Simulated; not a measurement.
# V_F-H in LiF (Fm-3m), charge 0, part 2 of 2

Wanted: the geometry of V_F-H at charge 0 in LiF (Fm-3m), and the states that it brings. We take a cell of 54 host atoms with 1 F taken out and 1 H put in.

Plane-wave PAW DFT, PBEsol; relaxation and single points of a defect supercell.

So far. Step 2 (Relaxation, PBEsol): Neighbours of the added atoms: H54: Li46 2.01, Li34 2.01, Li28 2.01 Å.

## (3) Single point

Level of this step: plane-wave PAW DFT, PBEsol; single point of a neutral defect supercell on the structure relaxed with PBEsol; PAW set soft_1.

Defect states can disperse in a cell of this size, so the energy is taken again at a 2×2×2 shifted mesh, on the relaxed structure. This run also reports how far each state near the gap is spread.

The sampling is now a 2×2×2 shifted mesh.

Contents of q0.point/input.yaml:

```yaml
crystal:
  checkpoint: "../q0.relax.run"
  host: checkpoint
basis:
  ecutwfc: 420
  xc_grid: 2
hamiltonian:
  xc: pbesol
  pseudopotentials: { kind: paw, paw: { folder: soft_1 }, xc_functional: pbe }
kpoints:
  mp_grid: { grid: [2, 2, 2], shift: [0.5, 0.5, 0.5] }
scf:
  occupations: { method: fermi_dirac, width: 0.01 }
  max_iter: 100
output:
  forces: true
  eigenvalues: true
  charged_corrections:
    epsilon: 2.09
    static_epsilon: 9.46
    defect_position: [0.5, 0.5, 0.5]
  eigenstates: { localisation: true }
  populations: true
  band_densities: [{ bands: [v1, v1] }, { bands: [c1, c1] }]
  write_density: true
  write_potential: true
  volumetric_format: npy
checkpoint:
  read: "../q0.relax.run"
  write: "../q0.point.run"
  compress: false
  write_wavefunctions: false
  write_every: 100000
```

Command:

```bash
> dft run input.yaml --threads 4 --pin off --max-ram 7536MiB --backend cpu --events-out ev --progress --plain --runs-dir out
```

Numbers of over 12 decimals in the logs are rounded to 6 here.

The log of the run:

```text
[...]
crystal.checkpoint: the structure is that of <dir>, a `relax` run, at its step 4: its result, under pbesol at a charge of 0 e; 54 atoms read, 0 with a starting moment; crystal.structure_sha256 for this input is
[...]
Crystal: 54 atoms, lattice volume = 434.138 Å³
Basis set: ecut = 420 eV, 8441 PW (Γ), exchange–correlation on 120×120×120 points (8 copies of the dense FFT grid, shifted against one another)
Bands: 186, of which v1, the nominal top of the filled ones, is band 132 counted from 1 (131 counted from 0)
Symmetry: 1 space group operations
[...]
k-points: 4 of 8 (time reversal used)
[...]
SCF iter   6: F=-26389.964006 eV  HF=-26389.964006 eV  |F-HF|=1.47e-8  |Δ(HF+E_count)|=   1.50e-7  Δρ=2.37e-6  dr2=2.26e-8  ethr=3.79e-11  ⟨swp⟩=21.2  Hψ=5642  notcnv=0
SCF 1 converged in 6 iterations: F = -26389.964006 eV  dr2 = 2.26e-8
[...]
SCF converged after 6 iterations
Free energy (F): -26389.964006 eV
[...]
Internal energy: -26389.964006 eV  (E = F + TS)
E sigma→0 (E₀):  -26389.964006 eV
Fermi energy:    6.665003 eV
[...]
--- Forces (eV/Å), atoms counted from 1 ---
  atom   1  Li     0.00254373     0.00483080     0.00301266
  atom   2  F      0.00332764     0.00431375     0.00620261
  [... 7 atoms left out ...]
  atom  10  F     -0.00564337    -0.01033048    -0.00699544
  [... 5 atoms left out ...]
  atom  16  F      0.00819766    -0.01286163     0.00065114
  [... 9 atoms left out ...]
  atom  26  F     -0.01563522    -0.00987243    -0.00163247
  [... 1 atom left out ...]
  atom  28  Li     0.00647447     0.00143734     0.01659582
  [... 3 atoms left out ...]
  atom  32  Li     0.01010904     0.01408768    -0.00007579
  [... 1 atom left out ...]
  atom  34  Li    -0.01349272     0.00999200     0.00165031
  [... 9 atoms left out ...]
  atom  44  Li     0.01698336    -0.00138457    -0.00218870
  [... 1 atom left out ...]
  atom  46  Li    -0.00207460    -0.00891236    -0.00715917
  [... 3 atoms left out ...]
  atom  50  Li     0.00236919    -0.00499999    -0.01832649
  [... 3 atoms left out ...]
  atom  54  H     -0.00046026    -0.00506161     0.00193820
  max |Σ_I F_I| component: 1.51e-5 eV/Å
--- Band table (eV) ---
[...]
[... further k-points left out ...]
--- Löwdin populations: 54 sites ---
  site symbol       q [e]
     0     Li      2.2211
     1      F      7.7196
  [... 7 atoms left out ...]
     9      F      7.7213
  [... 5 atoms left out ...]
    15      F      7.7213
  [... 9 atoms left out ...]
    25      F      7.7213
  [... 1 atom left out ...]
    27     Li      2.2447
  [... 3 atoms left out ...]
    31     Li      2.2446
  [... 1 atom left out ...]
    33     Li      2.2447
  [... 9 atoms left out ...]
    43     Li      2.2446
  [... 1 atom left out ...]
    45     Li      2.2450
  [... 3 atoms left out ...]
    49     Li      2.2446
  [... 3 atoms left out ...]
    53      H      1.5674
  spilling = 0.006031 (of n_electrons = 264.000000)
--- Band densities, each state counted as filled ---
  window                                       electrons  max residual (eV)  cut levels
  bands: [v1, v1]                               2.000000             3.3e-9           0
  bands: [c1, c1]                               2.000000             6.0e-5           0
```

Wall time 21 s (4 threads of Arm Neoverse V2, shared host); peak memory 1.7 GiB.

Reading the cycles: dr2 is the Hartree energy of the density residual (eV), the measure of convergence; HF is the Harris–Foulkes estimate of the energy, which meets the free energy F at convergence.

Under PBEsol at a 2×2×2 shifted mesh the largest force component on this structure is 0.02 eV/Å.

From eigenstates.tsv, first k-point; energies on the run's zero. The participation number counts the atoms that a state is spread over, of 54; bands count from 0.

| spin | band | energy (eV) | occupation | participation | largest share on | share |
| --- | --- | --- | --- | --- | --- | --- |
| both | 126 | 0.677 | 2.00 | 25.1 | F12 | 0.06 |
| both | 127 | 0.707 | 2.00 | 25.3 | F2 | 0.06 |
| both | 128 | 0.707 | 2.00 | 25.1 | F53 | 0.06 |
| both | 129 | 0.803 | 2.00 | 25.2 | F6 | 0.05 |
| both | 130 | 0.803 | 2.00 | 25.1 | F14 | 0.05 |
| both | 131 | 3.014 | 2.00 | 2.3 | H54 | 0.65 |
| both | 132 | 10.226 | 0.00 | 52.1 | Li1 | 0.03 |
| both | 133 | 10.961 | 0.00 | 41.2 | H54 | 0.07 |
| both | 134 | 11.249 | 0.00 | 26.8 | H54 | 0.11 |
| both | 135 | 11.250 | 0.00 | 26.9 | H54 | 0.11 |
| both | 136 | 11.560 | 0.00 | 49.4 | F2 | 0.03 |

Under PBEsol at the first k-point of a 2×2×2 shifted mesh, the highest filled state is spread over 2 of 54 atoms, and the lowest empty one, 7.21 eV above it, is spread over 52 of 54 atoms.

Valence electrons by atom (Löwdin), nearest atoms first, with the excess over far atoms of the same element, which can also hold differences between inequivalent host sites (the log counts sites from 0):

| atom | distance from the centre (Å) | electrons | excess |
| --- | --- | --- | --- |
| H54 | 0.01 | 1.567 | - |
| Li32 | 2.00 | 2.245 | 0.024 |
| Li44 | 2.01 | 2.245 | 0.024 |
| Li28 | 2.01 | 2.245 | 0.024 |
| Li34 | 2.02 | 2.245 | 0.024 |
| Li50 | 2.02 | 2.245 | 0.024 |
| Li46 | 2.02 | 2.245 | 0.024 |
| F26 | 2.82 | 7.721 | 0.002 |

Smooth density of the highest filled band in the ac plane at fractional y = 0.500, through the centre, with atoms of F and H within 0.45 Å of it.

Ten steps, logarithmic in the rise over the least value, from '0' (0.0 Å⁻³) to '9' (1.2 Å⁻³), each cell a mean:
```
000000000000000000000000
001100000001100000000000
002310000002310000000000
001231000002310000000000
000033100003410000000000
000012000000210000000000
000000001110000000000000
000000012232100000000000
000000013444321000000000
000000023566542100000000
001121013578864200111100
002343012579985310243310
001223101368986420032210
000000000246776431000000
000000000123555421000000
000000000001233321000000
000000000000112110000000
000000000001000000010000
000000000003310000231000
000000000002420000133100
000000000002310000003310
000000000001210000001210
000000000000000000000000
000000000000000000000000
```
Columns run along a (8.5 Å), rows up along c (8.5 Å). Atoms in or near the plane, at fractional coordinates: F at (0.17, 0.17), F at (0.17, 0.50), F at (0.17, 0.83), F at (0.50, 0.17), F at (0.50, 0.83), F at (0.83, 0.17), F at (0.83, 0.50), F at (0.83, 0.83), H at (0.50, 0.50).

Smooth density of the lowest empty band in the ac plane at fractional y = 0.500, through the centre, with atoms of F and H within 0.45 Å of it.

Ten steps, logarithmic in the rise over the least value, from '_' (0.000 Å⁻³) to '@' (0.054 Å⁻³), each cell a mean:
```
++++======++++====--::--==========------==++****
++==..::::==++++==....::::--======::__::::==++**
++--==####--==++==..++##**----====::--####--==++
++--==@@@@##::==++--++@@@@**::====----%%@@##::==
++==--##@@##::==++==::**##**..--====::++%%##::--
==++==::====..==****==::::::__::======::----__--
==++++==----==++******==--....::========--::::--
======++++++****####**++==--------==============
==--::--==++****####****++==------::::--========
==....::::==****####****====------..__..::--====
==..==%%##::==++******++==--====--..::****----==
==::==%%@@++::==++++++++++====++==--::##@@**::==
====::**%%++..--========++++****++==::**@@##::--
====--::==--__::------==++**********==::++++..::
========::....::------==++**######****==--....--
============----------==++**######****++++======
==------========--::::--==++******++======++++==
==::__::::--====--..__..::==******==..::::==++++
==::==**++::--====..--++++::==++++--==####--==++
++--==%%@@++::====::==%%@@##::==++--==@@@@##::==
++==::**%%**::--====::**%%##::--====::##@@##::==
++++==::====__--====--::====..--==++==--====..==
****++==--::::--========::....--==++++==----==++
****++++++============================++++++++**
```
Columns run along a (8.5 Å), rows up along c (8.5 Å). Atoms in or near the plane, at fractional coordinates: F at (0.17, 0.17), F at (0.17, 0.50), F at (0.17, 0.83), F at (0.50, 0.17), F at (0.50, 0.83), F at (0.83, 0.17), F at (0.83, 0.50), F at (0.83, 0.83), H at (0.50, 0.50).

Electrostatic potential energy in the ac plane at fractional y = 0.500, through the centre, with atoms of F and H within 0.45 Å of it. With pseudopotentials it is smooth inside the atoms' cores, unlike the true potential.

Values in eV, 13 rows by 16 columns, each cell a mean:
```
  7   5   3   7   7   7   6   2   6   7   7   7   3   4   7   7
  7 -10 -33 -16   6   7   0 -31 -26   2   7   6 -22 -31  -6   7
  7   3 -24 -32  -1   7   6 -15 -34 -13   7   7  -4 -32 -25   5
  7   7   6   2   6   7   7   7   3   5   7   7   7   5   3   7
  7   7   7   7   7   7   8   8   7   7   7   7   7   7   7   7
  7  -7 -22  -4   7   7   7   1   3   7   7   6 -16 -18   2   7
  7  -3 -34 -33   1   7   8  -4 -18   5   8   7 -14 -38 -23   6
  7   7   1  -9   3   7   7   7   6   7   8   7   7  -4  -7   6
  7   7   7   7   7   7   7   7   7   7   7   7   7   7   7   7
  7  -1  -8   4   7   7   4  -9   0   7   7   7  -6  -4   6   7
  7  -8 -37 -27   4   7   2 -32 -35  -4   7   6 -21 -38 -16   7
  7   6 -11 -23   0   7   7  -3 -22  -9   7   7   3 -18 -18   6
  7   7   7   7   7   7   7   7   7   7   7   7   7   7   7   7
```
Columns run along a (8.5 Å; values clipped at the 3rd and 97th percentile), rows up along c (8.5 Å). Atoms in or near the plane, at fractional coordinates: F at (0.17, 0.17), F at (0.17, 0.50), F at (0.17, 0.83), F at (0.50, 0.17), F at (0.50, 0.83), F at (0.83, 0.17), F at (0.83, 0.50), F at (0.83, 0.83), H at (0.50, 0.50).

From the caveats of place-levels on the PBEsol run of this state at a 2×2×2 shifted mesh, each cut to its opening words:

- charge 0: its alignment with the host at atomic sites is doubtful: the cell is too small to show whether the defect's potential has decayed: take a larger one

## (4) Summary of results

* charge: 0
* total moment: none, the run has no spin polarisation
* energy gained in the first finished relaxation of this state as set up: 0.56 eV, from the start as set up
* largest displacement from the places given at the start: 0.33 Å
* atoms nearest to the centre: H 0.01, Li 2.00, Li 2.01, Li 2.01, Li 2.02, Li 2.02, Li 2.02 Å
* highest filled state at the first k-point: spread over 2 of 54 atoms
* lowest empty state at the first k-point: 7.21 eV above it, spread over 52 of 54 atoms

In words: At charge 0 the cell relaxes by 0.56 eV from its start (a figure that depends in part on that start) in its first finished relaxation; after the last one (PBEsol) atoms stand up to 0.33 Å from the places given at the start; at the first k-point the highest filled state is spread over 2 of 54 atoms and the lowest empty one lies 7.21 eV above it. place-levels (PBEsol) holds charge 0 at 0 μB (lowest) and 2 μB (5.61 eV over the lowest), and puts (+1/0) at 1.90 eV above the valence top, with a gap of 9.06 eV. The energy fell by 0.564 eV from the randomly displaced start; against the sites as typed, H54 ends farthest off, by 0.33 Å, once the mean shift is taken out. Limits: the images are only 8.5 Å apart; PBEsol makes the gap too small and tends to spread out bound carriers.

[Logs are printed without paths, hosts, clocks, repeated set-up lines and the standing remarks that a program may print on its own settings, such as how far it seeks lower states.]

[Hosts, paths, dates, database ids (printed as entryN), source tags and the programs' standing remarks are cut or masked in the printed files.]

[A defect's name tells the site on which it was built; relaxed atoms can leave that site.]

[For some hosts the program warned that the k-mesh of the response run may be too coarse for force constants and the static dielectric constant; such warnings are not shown here.]
